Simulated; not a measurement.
# Th3N4: doping and the phonons

Wanted: phonon shifts of Th3N4 against carrier density.

Method: DFT PBEsol, scalar-relativistic, plane waves, PAW.

### 1. Set-up

The structure is trigonal, space group R-3m (No. 166). The conventional cell has a = 3.875 Å, b = 3.875 Å, c = 27.390 Å, α = 90.00°, β = 90.00°, γ = 120.00°. Nearest to Th lie 6 N at 2.53 Å. Th has 7 N at 2.31 to 2.91 Å nearest. N has 6 Th at 2.53 to 2.91 Å nearest. Nearest to N lie 4 Th at 2.31 to 2.47 Å. Farther neighbours and most contacts between anions are not listed.

Coordinates:

```cif
data_structure
_symmetry_space_group_name_H-M 'P 1'
_symmetry_Int_Tables_number 1
_cell_length_a 9.4001
_cell_length_b 9.4001
_cell_length_c 9.4001
_cell_angle_alpha 23.790
_cell_angle_beta 23.790
_cell_angle_gamma 23.790
_cell_volume 118.73
loop_
_atom_site_label
_atom_site_type_symbol
_atom_site_fract_x
_atom_site_fract_y
_atom_site_fract_z
_atom_site_occupancy
Th1 Th 0.00000 0.00000 0.00000 1
Th2 Th 0.22210 0.22210 0.22210 1
Th3 Th 0.77790 0.77790 0.77790 1
N4 N 0.37660 0.37660 0.37660 1
N5 N 0.62340 0.62340 0.62340 1
N6 N 0.13200 0.13200 0.13200 1
N7 N 0.86800 0.86800 0.86800 1
```

### 2. Run at the given cell

The cell keeps its given size, so that the results do not carry the functional's error in volume. The ions relax in it.

Contents of input.yaml:

```yaml
crystal:
  lattice:
    - [1.9375, 1.118616, 9.13]
    - [-1.9375, 1.118616, 9.13]
    - [0.0, -2.237232, 9.13]
  atoms:
    - { symbol: Th, position: [1.0, 0.0, 0.0] }
    - { symbol: Th, position: [0.2221, 0.2221, 0.2221] }
    - { symbol: Th, position: [0.7779, 0.7779, 0.7779] }
    - { symbol: "N", position: [0.3766, 0.3766, 0.3766] }
    - { symbol: "N", position: [0.6234, 0.6234, 0.6234] }
    - { symbol: "N", position: [0.132, 0.132, 0.132] }
    - { symbol: "N", position: [0.868, 0.868, 0.868] }
kpoints:
  mp_grid: { grid: [9, 9, 9] }
hamiltonian:
  xc: pbesol
scf:
  occupations: { method: gaussian, width: 0.02 }
output:
  forces: true
  stress: true
  eigenvalues: true
  populations: true
  write_density: true
  write_potential: true
  elf: true
  volumetric_format: npy
relax:
  adjacent_minimum: "off"
  f_tol: 0.001
  max_steps: 60
```

Command:

```sh
> dft run input.yaml --threads 4 --pin off --max-ram 9216MiB --backend cpu --events-out ev --progress --plain --runs-dir out
```

Numbers of over 12 decimals in the logs are rounded to 6 here.

Output:

```text
Warning: output.stress: scf.convergence.dr2_threshold = 1e-9 eV (the default of a walk held to its f_tol) is looser than the 7e-10 eV advised for a printed stress (1e-10 eV for each atom of the cell: 7). What an SCF threshold leaves in a stress goes as its square root, and in the free energy as the threshold itself, and one threshold admits the most on a small cell: [figures from the program's tests cut] Every solve  [...]
basis.fft_grid_basis auto: the FFT boxes are laid along the combinations [[1, -1, 0], [0, 1, 0], [0, -1, 1]] of the cell's own vectors, 3.875, 9.400 and 3.875 Å long. The dense box has 27×64×27 points. Along the cell's own vectors, as sized, it would have 64×64×64, 5.62 times as many. Of the 12 symmetry operations that the crystal satisfies within crystal.symmetry.tolerance (time reversal apart; of a slab, those that [...]
Th: projections on atomic orbitals take those of the free atom [Xe 4f14 5d10] 5f0 6s2 6p6 6d2 7s2, of charge +0.00 (hamiltonian.pseudopotentials.projection_atoms); the dataset's partial waves leave at most 9.8e-5 of an orbital's norm unspanned inside its sphere
Engine: dft, aarch64-unknown-linux-gnu
Pseudopotentials: kind: paw
Pseudopotential: Th, paw, valence charge 12, recommended cutoff 420 eV (normal), Th.paw
Pseudopotential: N, paw, valence charge 5, recommended cutoff 420 eV (normal), N.paw
Functional definition: PBEsol
  exchange = pbesol_x
  correlation = pbesol_c
Crystal: 7 atoms, lattice volume = 118.726 Å³
Basis set: ecut = 420 eV, 2335 PW (Γ), FFT grids on a1−a2, a2, −a2+a3, exchange–correlation on 54×128×54 points (8 copies of the dense FFT grid, shifted against one another)
Bands: 35, of which v1, the nominal top of the filled ones, is band 28 counted from 1 (27 counted from 0)
Symmetry: 12 space group operations
Space group: R-3m (ITA 166), of the structure as read, at distance tolerance 4.9e-5 Å
k-points: 85 of 729
Non-local potential: Th, projectors of the file, l = 0: 3, l = 1: 2, l = 2: 2, l = 3: 3
Non-local potential: N, projectors of the file, l = 0: 2, l = 1: 2, l = 2: 1
PAW form: soft (Blöchl's): semilocal exchange-correlation on the pseudo side does not see the compensation charge
PAW frozen core: Th, regenerated for the run's functional, and the local potential with it (the file was generated under x = pbe(κ = 0.804, μ = 0.219515), c = pbe(β = 0.066725))
PAW frozen core: N, regenerated for the run's functional, and the local potential with it (the file was generated under x = pbe(κ = 0.804, μ = 0.219515), c = pbe(β = 0.066725))
PAW one-centre angular grid: Th, 590 points (default); XC on 64 Gauss nodes
PAW one-centre angular grid: N, 110 points (default); XC on 64 Gauss nodes
Initial density: superposition of atomic densities (neutral atoms: chi_scale 0, normalization atom), corrected by the library's trained network
Initial wavefunctions: pseudopotential atomic-orbital guess
Functional: x = pbesol(κ = 0.804, μ = 0.123457), c = pbesol(β = 0.046)
SCF iter   1: F=—  HF=-40694.056717 eV  |F-HF|=—  |Δ(HF+E_count)|=         —  Δρ=1.27e-2  dr2=2.09e-1  ethr=1.77e-3  ⟨swp⟩=5.8  Hψ=13783  notcnv=0
preconditioner: auto → Resta (q_TF=auto, 2.407 Å⁻¹)  ε∞=5.4  [insulator: Δε(μ)=1.299 eV  Ē_g=11.438 eV  σ=0.020 eV  W_gap=1.00  n_scr=30 (ndim 8)  ℏωp=24.1 eV  f_vac=0.000  D(μ)=0.00/eV (n_scr^D=0)  ε∞_Penn≈5.4]
SCF iter   2: F=—  HF=-40694.021448 eV  |F-HF|=—  |Δ(HF+E_count)|=   3.53e-2  Δρ=4.23e-3  dr2=2.06e-2  ethr=3.74e-4  ⟨swp⟩=3.0  Hψ=5768  notcnv=0  defer=173
SCF iter   3: F=—  HF=-40694.018128 eV  |F-HF|=—  |Δ(HF+E_count)|=   3.32e-3  Δρ=1.52e-3  dr2=1.27e-3  ethr=3.68e-5  ⟨swp⟩=2.7  Hψ=4748  notcnv=0  defer=173
SCF iter   4: F=—  HF=-40694.018705 eV  |F-HF|=—  |Δ(HF+E_count)|=   5.77e-4  Δρ=6.31e-4  dr2=5.60e-4  ethr=2.27e-6  ⟨swp⟩=2.0  Hψ=4990  notcnv=0  defer=173
SCF iter   5: F=—  HF=-40694.018621 eV  |F-HF|=—  |Δ(HF+E_count)|=   8.36e-5  Δρ=1.15e-4  dr2=1.22e-5  ethr=1.00e-6  ⟨swp⟩=2.0  Hψ=3884  notcnv=0  defer=173
SCF iter   6: F=—  HF=-40694.018616 eV  |F-HF|=—  |Δ(HF+E_count)|=   4.83e-6  Δρ=2.57e-5  dr2=1.03e-6  ethr=2.17e-8  ⟨swp⟩=2.2  Hψ=4714  notcnv=0  defer=173
SCF iter   7: F=-40694.018616 eV  HF=-40694.018616 eV  |F-HF|=3.86e-10  |Δ(HF+E_count)|=   8.28e-8  Δρ=5.71e-6  dr2=4.53e-8  ethr=1.79e-10  ⟨swp⟩=17.0  Hψ=24025  notcnv=0
SCF 1 converged in 7 iterations: F = -40694.018616 eV  dr2 = 4.53e-8
  greatest PAW one-centre occupation: 0.980 electrons in one spin orbital (limit 2), on the Th atom at site 2 (counted from 0), in its partial waves of l = 0
relax step   1: F+E_penalty+E_count = -40694.01861629 eV  Δ(F+E_penalty+E_count) = +0.000e0 eV  max|allowed force component| = 1.497e-1 eV/Å  Δτ_max = 0.0000 Å  (7 SCF iters, dr2 threshold 1.00e-7 eV, accepted)
Initial density: handed on by an earlier stage of this run
Initial wavefunctions: those handed on with the density
iter 1 solved again at ethr=3.29e-5 eV; its pass at ethr=3.10e-3 eV (dr2=1.84e-2 eV) is discarded
SCF iter   1: F=—  HF=-40694.023726 eV  |F-HF|=—  |Δ(HF+E_count)|=         —  Δρ=2.72e-3  dr2=1.85e-2  ethr=3.29e-5  ⟨swp⟩=2.8  Hψ=9551  notcnv=0  defer=181
preconditioner: auto → Resta (q_TF=auto, 2.407 Å⁻¹)  ε∞=5.4  [insulator: Δε(μ)=1.407 eV  Ē_g=11.521 eV  σ=0.020 eV  W_gap=1.00  n_scr=30 (ndim 8)  ℏωp=24.1 eV  f_vac=0.000  D(μ)=0.00/eV (n_scr^D=0)  ε∞_Penn≈5.4]
SCF iter   2: F=—  HF=-40694.020338 eV  |F-HF|=—  |Δ(HF+E_count)|=   3.39e-3  Δρ=1.22e-3  dr2=2.35e-3  ethr=3.29e-5  ⟨swp⟩=2.9  Hψ=4284  notcnv=0  defer=181
SCF iter   3: F=—  HF=-40694.019799 eV  |F-HF|=—  |Δ(HF+E_count)|=   5.40e-4  Δρ=5.98e-4  dr2=4.75e-4  ethr=4.20e-6  ⟨swp⟩=2.0  Hψ=4464  notcnv=0  defer=181
SCF iter   4: F=—  HF=-40694.019682 eV  |F-HF|=—  |Δ(HF+E_count)|=   1.17e-4  Δρ=1.69e-4  dr2=3.21e-5  ethr=8.48e-7  ⟨swp⟩=2.0  Hψ=4202  notcnv=0  defer=181
SCF iter   5: F=—  HF=-40694.019681 eV  |F-HF|=—  |Δ(HF+E_count)|=   1.60e-6  Δρ=3.86e-5  dr2=2.33e-6  ethr=5.73e-8  ⟨swp⟩=2.4  Hψ=4382  notcnv=0  defer=181
SCF iter   6: F=—  HF=-40694.019681 eV  |F-HF|=—  |Δ(HF+E_count)|=   4.16e-7  Δρ=3.59e-5  dr2=1.79e-6  ethr=2.50e-9  ⟨swp⟩=18.5  Hψ=29007  notcnv=0
SCF iter   7: F=-40694.019681 eV  HF=-40694.019681 eV  |F-HF|=2.07e-9  |Δ(HF+E_count)|=   3.04e-7  Δρ=6.62e-6  dr2=5.01e-8  ethr=2.50e-9  ⟨swp⟩=10.3  Hψ=21409  notcnv=0
SCF 2 converged in 7 iterations: F = -40694.019681 eV  dr2 = 5.01e-8
relax step   2: F+E_penalty+E_count = -40694.01968080 eV  Δ(F+E_penalty+E_count) = -1.065e-3 eV  max|allowed force component| = 1.558e-1 eV/Å  Δτ_max = 0.0284 Å  (7 SCF iters, dr2 threshold 1.40e-6 eV, accepted)
SCF iter   1: F=—  HF=-40694.023290 eV  |F-HF|=—  |Δ(HF+E_count)|=         —  Δρ=1.05e-3  dr2=4.45e-3  ethr=9.58e-5  ⟨swp⟩=3.0  Hψ=6399  notcnv=0  defer=181
preconditioner: auto → Resta (q_TF=auto, 2.407 Å⁻¹)  ε∞=5.4  [insulator: Δε(μ)=1.404 eV  Ē_g=11.511 eV  σ=0.020 eV  W_gap=1.00  n_scr=30 (ndim 8)  ℏωp=24.1 eV  f_vac=0.000  D(μ)=0.00/eV (n_scr^D=0)  ε∞_Penn≈5.4]
SCF iter   2: F=—  HF=-40694.022587 eV  |F-HF|=—  |Δ(HF+E_count)|=   7.02e-4  Δρ=4.40e-4  dr2=4.77e-4  ethr=7.94e-6  ⟨swp⟩=3.0  Hψ=4799  notcnv=0  defer=180
SCF iter   3: F=—  HF=-40694.022499 eV  |F-HF|=—  |Δ(HF+E_count)|=   8.79e-5  Δρ=2.32e-4  dr2=6.53e-5  ethr=8.52e-7  ⟨swp⟩=2.0  Hψ=4089  notcnv=0  defer=180
SCF iter   4: F=—  HF=-40694.022489 eV  |F-HF|=—  |Δ(HF+E_count)|=   1.04e-5  Δρ=8.30e-5  dr2=7.63e-6  ethr=1.17e-7  ⟨swp⟩=2.0  Hψ=4143  notcnv=0  defer=180
SCF iter   5: F=-40694.022488 eV  HF=-40694.022488 eV  |F-HF|=5.07e-7  |Δ(HF+E_count)|=   6.20e-7  Δρ=2.32e-5  dr2=8.10e-7  ethr=2.71e-9  ⟨swp⟩=18.1  Hψ=30627  notcnv=0
SCF 3 converged in 5 iterations: F = -40694.022488 eV  dr2 = 8.10e-7
relax step   3: F+E_penalty+E_count = -40694.02248786 eV  Δ(F+E_penalty+E_count) = -2.807e-3 eV  max|allowed force component| = 4.896e-2 eV/Å  Δτ_max = 0.0208 Å  (5 SCF iters, dr2 threshold 1.52e-6 eV, accepted)
[...]
relax step   4: F+E_penalty+E_count = -40694.02256160 eV  Δ(F+E_penalty+E_count) = -7.374e-5 eV  max|allowed force component| = 7.650e-2 eV/Å  Δτ_max = 0.0044 Å  (6 SCF iters, dr2 threshold 2.37e-7 eV, accepted)
[...]
relax step   5: F+E_penalty+E_count = -40694.02282958 eV  Δ(F+E_penalty+E_count) = -2.680e-4 eV  max|allowed force component| = 5.489e-3 eV/Å  Δτ_max = 0.0026 Å  (4 SCF iters, dr2 threshold 5.78e-7 eV, accepted)
[...]
relax step   6: F+E_penalty+E_count = -40694.02283256 eV  Δ(F+E_penalty+E_count) = -2.980e-6 eV  max|allowed force component| = 1.657e-4 eV/Å  Δτ_max = 0.0005 Å  (5 SCF iters, dr2 threshold 1.88e-9 eV, accepted)
iter 1 solved again at ethr=2.20e-12 eV; its pass at ethr=3.10e-3 eV (dr2=1.23e-9 eV) is discarded
SCF iter   1: F=—  HF=-40694.022855 eV  |F-HF|=—  |Δ(HF+E_count)|=         —  Δρ=1.08e-6  dr2=1.27e-9  ethr=2.20e-12  ⟨swp⟩=2.5  Hψ=10338  notcnv=0
SCF iter   2: F=-40694.022833 eV  HF=-40694.022833 eV  |F-HF|=1.67e-10  |Δ(HF+E_count)|=   2.26e-5  Δρ=5.67e-7  dr2=3.77e-10  ethr=1.79e-12  ⟨swp⟩=6.0  Hψ=18417  notcnv=0
SCF 7 converged in 2 iterations: F = -40694.022833 eV  dr2 = 3.77e-10
relax step   7: F+E_penalty+E_count = -40694.02283256 eV  Δ(F+E_penalty+E_count) = -3.929e-10 eV  max|allowed force component| = 1.518e-4 eV/Å  Δτ_max = 0.0000 Å  (2 SCF iters, accepted)
SCF converged after 2 iterations
Free energy (F): -40694.022833 eV
Harris-Foulkes:  -40694.022833 eV  (|F-HF|=1.67e-10)
Internal energy: -40694.022833 eV  (E = F + TS)
E sigma→0 (E₀):  -40694.022833 eV
Fermi energy:    14.374845 eV
--- Per-component energies (eV) ---
  E_band       = 103.498775
  E_kinetic    = 1198.968172
  E_local      = -1622.259236  (includes V_loc(G=0)·N_el)
  E_nonlocal   = 663.383217
  E_hartree    = 461.266724
  E_xc         = -1399.909199
  E_vxc        = -842.091643  (∫ρ·V_xc dr)
  E_paw        = -36109.562686  (= ΣΔE_a)
  E_vpaw       = -217.035727  (= ΣTr[D̂ρ^β])
  E_aug_tail   = 0.000358  (compensation charges beyond the density's cutoff)
  E_ewald      = -3886.434563
  E_core_change = 0.524381  (= ΣΔE_core)
  E_smearing   = -0.000000  (= −TS)
  E_closure    = 0.000000  (closes the sum)
  Σ components = -40694.022833   (vs F -40694.022833, Δ=0.00e0)
--- Forces (eV/Å), atoms counted from 1 ---
  atom   1  Th     0.00000000    -0.00000000    -0.00000000
  atom   2  Th    -0.00000000    -0.00000000    -0.00015185
  atom   3  Th     0.00000000     0.00000000     0.00015185
  atom   4  N      0.00000000     0.00000000     0.00009527
  atom   5  N     -0.00000000    -0.00000000    -0.00009527
  atom   6  N      0.00000000     0.00000000    -0.00003913
  atom   7  N     -0.00000000    -0.00000000     0.00003913
  max |Σ_I F_I| component: 9.25e-18 eV/Å
--- Stress (GPa, compression-positive) ---
       -4.065415       0.000000       0.000000
        0.000000      -4.065415       0.000000
        0.000000       0.000000      -3.864510
  P = ⅓ Tr σ = -3.9984 GPa (-39.984 kbar)
--- Band table (eV; the first three rows and the last of 85) ---
  k-point 0: bands = [... 24 lower, 11.2933, 12.5853, 12.5853, 13.0724, 15.4019, 15.7731, 16.0375, 16.0375, ... 3 higher]
  k-point 1: bands = [... 24 lower, 11.8944, 12.2827, 12.5907, 12.9621, 15.4988, 15.5911, 16.1735, 16.3716, ... 3 higher]
  k-point 2: bands = [... 24 lower, 12.0960, 12.3084, 12.6590, 12.8461, 15.2726, 15.8201, 16.4754, 16.4871, ... 3 higher]
  k-point 84: bands = [... 24 lower, 11.8530, 12.3579, 12.6157, 12.9512, 15.6285, 15.9633, 16.2460, 16.2818, ... 3 higher]
--- Relaxed structure (7 steps of the walk, 7 accepted, 0 SCFs on fresh bases) ---
  F+E_penalty+E_count = -40694.02283256 eV   max|allowed force component| = 1.518e-4 eV/Å
  atoms:
    - { symbol: Th, position: [1.000000, -1.1102230246251565e-16, 0.0] }
    - { symbol: Th, position: [0.221741, 0.221741, 0.221741] }
    - { symbol: Th, position: [0.778259, 0.778259, 0.778259] }
    - { symbol: N, position: [0.376862, 0.376862, 0.376862] }
    - { symbol: N, position: [0.623138, 0.623138, 0.623138] }
    - { symbol: N, position: [0.132748, 0.132748, 0.132748] }
    - { symbol: N, position: [0.867252, 0.867252, 0.867252] }
--- Löwdin populations: 7 sites ---
  site symbol       q [e]
     0     Th     11.2606
     1     Th     11.2563
     2     Th     11.2563
     3      N      5.6095
     4      N      5.6095
     5      N      5.4376
     6      N      5.4376
  spilling = 0.002366 (of n_electrons = 56.000000)
```

Elapsed: 37 s, on 4 threads of Arm Neoverse V2, shared host; peak memory 0.65 GiB.

The steps of the relaxation:

```
step  energy less that of the first step (eV)  largest force component (eV/Å)
   1                                   0.0000                          0.1497
   2                                  -0.0011                          0.1558
   3                                  -0.0039                          0.0490
   4                                  -0.0039                          0.0765
   5                                  -0.0042                          0.0055
   6                                  -0.0042                          0.0002
   7                                  -0.0042                          0.0002
```

The run keeps the 12 symmetry operations that it works with, so distortions that break them were not tested.

The atoms that moved most (Å):

```
atom     dx     dy      dz  length
  N7  0.000  0.000  -0.020   0.020
  N6  0.000  0.000   0.020   0.020
 Th3  0.000  0.000   0.010   0.010
 Th2  0.000  0.000  -0.010   0.010
  N5  0.000  0.000  -0.007   0.007
  N4  0.000  0.000   0.007   0.007
```

The relaxed structure:

```xyz
7
Lattice="1.9375 1.1186 9.1300 -1.9375 1.1186 9.1300 0.0000 -2.2372 9.1300" Properties=species:S:1:pos:R:3 pbc="T T T"
Th    1.9375    1.1186    9.1300
Th    0.0000    0.0000    6.0735
Th    0.0000    0.0000   21.3165
N     0.0000    0.0000   10.3222
N     0.0000    0.0000   17.0678
N     0.0000    0.0000    3.6360
N     0.0000    0.0000   23.7540
```

This step gave:

```
free energy                         : -40694.0228 eV
pressure                            : -3.998 GPa
energy per atom                     : -5813.4318 eV
volume per atom                     : 16.96 Å³/atom
VBM k                               : 0, 0.3333, -0.3333
CBM k                               : 0.1111, -0.3333, -0.3333
gap on the ground-state mesh        : 1.408 eV
direct gap on the ground-state mesh : 1.837 eV
```

Electrostatic potential energy in the ac plane of the conventional cell at fractional y = 0.000, with atoms of Th and N within 0.2 Å of it. With pseudopotentials it is smooth inside the atoms' cores, unlike the true potential.

Ten even steps from '_' (-60 eV) to '@' (17 eV), each cell a mean:
```
::--==##%%@@@@@@@@@@%%**--::
@@@@@@@@@@@@@@@@@@@@@@@@@@@@
**##@@@@@@%%%%%%%%%%@@@@%%##
==**%%@@@@@@@@@@@@@@@@@@##++
====**%%@@@@@@@@@@@@%%##++==
____::++%%@@@@@@@@@@##==..__
%%%%@@@@@@@@@@@@@@@@@@@@%%%%
@@@@@@@@@@%%%%%%%%@@@@@@@@@@
++**%%@@@@@@%%%%%%@@@@@@##**
**##@@@@@@@@@@@@@@@@@@@@%%**
@@@@@@@@@@%%%%%%%%%%@@@@@@@@
@@@@@@@@@@@@@@@@@@@@@@@@@@@@
@@@@@@@@@@@@@@@@@@@@@@@@@@@@
@@@@@@@@@@%%%%%%%%%%@@@@@@@@
==**%%@@@@@@@@@@@@@@@@@@##++
**##@@@@@@%%%%%%%%@@@@@@%%##
@@@@@@@@@@@@%%%%%%@@@@@@@@@@
####%%@@@@@@@@@@@@@@@@%%%%##
____..++%%@@@@@@@@@@##--____
++**##%%@@@@@@@@@@@@@@%%**++
--++%%@@@@@@@@@@@@@@@@@@**==
%%%%@@@@@@%%%%%%%%%%@@@@@@%%
@@@@@@@@@@@@@@@@@@@@@@@@@@@@
....--**%%@@@@@@@@@@##++::..
```
Columns run along a (3.9 Å; values clipped at the 3rd and 97th percentile), rows up along c (27.4 Å), edges of the conventional cell, whose origin can differ from the input's. Atoms in or near the plane, at fractional coordinates: Th at (0.00, 0.00), Th at (0.00, 0.22), Th at (0.00, 0.78), N at (0.00, 0.38), N at (0.00, 0.62), N at (0.00, 0.13), N at (0.00, 0.87).

ELF in the ac plane of the conventional cell at fractional y = 0.000, with atoms of Th and N within 0.2 Å of it. It is the smooth field of the valence electrons, not physical close to the nuclei.

Ten even steps from '_' (0.04) to '@' (0.75), each cell a mean:
```
**##%%**--::====--::==##%%**
::....__..--====--::..__..::
%%%%##==::--****++::::++%%%%
**%%%%**--....::....==%%@@##
******==::--++**==::::++****
--++@@%%==..::::..::**@@%%==
------::::--====----::::----
::........--====--::......::
##%%%%++--::----::::==##@@%%
##%%%%**--..____..::==##%%%%
....____..--====--::..____..
________....::::::....______
________..::::::::::..______
::::......::--==--::......::
##%%@@##==..____..::++%%@@%%
%%%%##==::::====--::--**%%%%
....__....--====--::..__....
++++==--::::--==--::::--==++
::++@@@@==::::--::::**@@##--
##**++--..::++++==::::==**##
**%%@@##--..::::::::++%%@@##
%%##**--..--++**==::::==##%%
::::....::--==++==--......::
++**%%##--::----::::++%%%%++
```
Columns run along a (3.9 Å), rows up along c (27.4 Å), edges of the conventional cell, whose origin can differ from the input's. Atoms in or near the plane, at fractional coordinates: Th at (0.00, 0.00), Th at (0.00, 0.22), Th at (0.00, 0.78), N at (0.00, 0.38), N at (0.00, 0.62), N at (0.00, 0.13), N at (0.00, 0.87).

Valence density in the ac plane of the conventional cell at fractional y = 0.000, with atoms of Th and N within 0.2 Å of it. It is the smooth field of the valence electrons, not physical close to the nuclei.

Values in e/Å³, 24 rows by 14 columns, each cell a mean:
```
1.1 1.1 1.0 0.7 0.3 0.2 0.2 0.2 0.2 0.2 0.4 0.8 1.1 1.1
0.1 0.1 0.1 0.1 0.1 0.2 0.2 0.2 0.2 0.2 0.1 0.1 0.1 0.1
1.5 1.2 0.7 0.4 0.3 0.3 0.4 0.5 0.4 0.3 0.3 0.5 0.9 1.4
2.3 1.9 1.0 0.4 0.2 0.2 0.2 0.2 0.2 0.2 0.3 0.6 1.3 2.1
1.0 1.0 0.8 0.5 0.3 0.2 0.2 0.2 0.2 0.2 0.3 0.6 0.9 1.0
1.0 1.2 1.4 0.9 0.4 0.2 0.2 0.2 0.2 0.3 0.6 1.2 1.4 1.1
0.3 0.3 0.2 0.2 0.2 0.2 0.2 0.2 0.2 0.2 0.2 0.2 0.3 0.3
0.1 0.1 0.1 0.1 0.2 0.3 0.4 0.5 0.4 0.3 0.2 0.1 0.1 0.1
2.0 1.6 0.9 0.4 0.3 0.2 0.3 0.3 0.3 0.2 0.3 0.5 1.1 1.8
1.7 1.4 0.7 0.3 0.2 0.1 0.1 0.1 0.1 0.1 0.2 0.5 1.0 1.6
0.1 0.1 0.1 0.1 0.2 0.4 0.5 0.5 0.5 0.3 0.2 0.1 0.1 0.1
0.0 0.0 0.1 0.1 0.2 0.2 0.3 0.3 0.3 0.2 0.1 0.1 0.0 0.0
0.0 0.0 0.1 0.1 0.2 0.3 0.4 0.4 0.3 0.2 0.1 0.1 0.1 0.0
0.1 0.1 0.1 0.1 0.2 0.3 0.5 0.5 0.4 0.3 0.2 0.1 0.1 0.1
2.2 1.8 0.9 0.4 0.2 0.1 0.1 0.1 0.1 0.2 0.3 0.6 1.3 2.0
1.5 1.2 0.7 0.3 0.3 0.3 0.3 0.4 0.3 0.3 0.3 0.4 0.8 1.3
0.1 0.1 0.1 0.1 0.2 0.3 0.4 0.4 0.4 0.3 0.2 0.1 0.1 0.1
0.5 0.5 0.4 0.2 0.2 0.2 0.2 0.2 0.2 0.2 0.2 0.3 0.4 0.5
0.9 1.2 1.5 1.0 0.4 0.2 0.2 0.2 0.2 0.3 0.6 1.3 1.4 1.1
1.0 0.9 0.7 0.4 0.2 0.2 0.2 0.2 0.2 0.2 0.3 0.5 0.8 0.9
2.7 2.2 1.2 0.5 0.3 0.2 0.2 0.2 0.2 0.2 0.3 0.7 1.6 2.5
1.0 0.8 0.5 0.3 0.3 0.3 0.4 0.4 0.4 0.3 0.2 0.3 0.6 0.9
0.2 0.2 0.1 0.1 0.1 0.2 0.2 0.2 0.2 0.2 0.1 0.1 0.1 0.2
1.1 1.2 1.2 0.8 0.4 0.2 0.2 0.2 0.2 0.2 0.5 1.0 1.2 1.1
```
Columns run along a (3.9 Å), rows up along c (27.4 Å), edges of the conventional cell, whose origin can differ from the input's. Atoms in or near the plane, at fractional coordinates: Th at (0.00, 0.00), Th at (0.00, 0.22), Th at (0.00, 0.78), N at (0.00, 0.38), N at (0.00, 0.62), N at (0.00, 0.13), N at (0.00, 0.87).

(Continued in part 2 of 3.)

[Launcher and loader lines and one remark on files are left out of these logs.]

[Logs are printed without paths, hosts, clocks, repeated set-up lines and the standing remarks that a program may print on its own settings, such as how far it seeks lower states.]

[Hosts, paths, dates, database ids (printed as entryN), source tags and the programs' standing remarks are cut or masked in the printed files.]
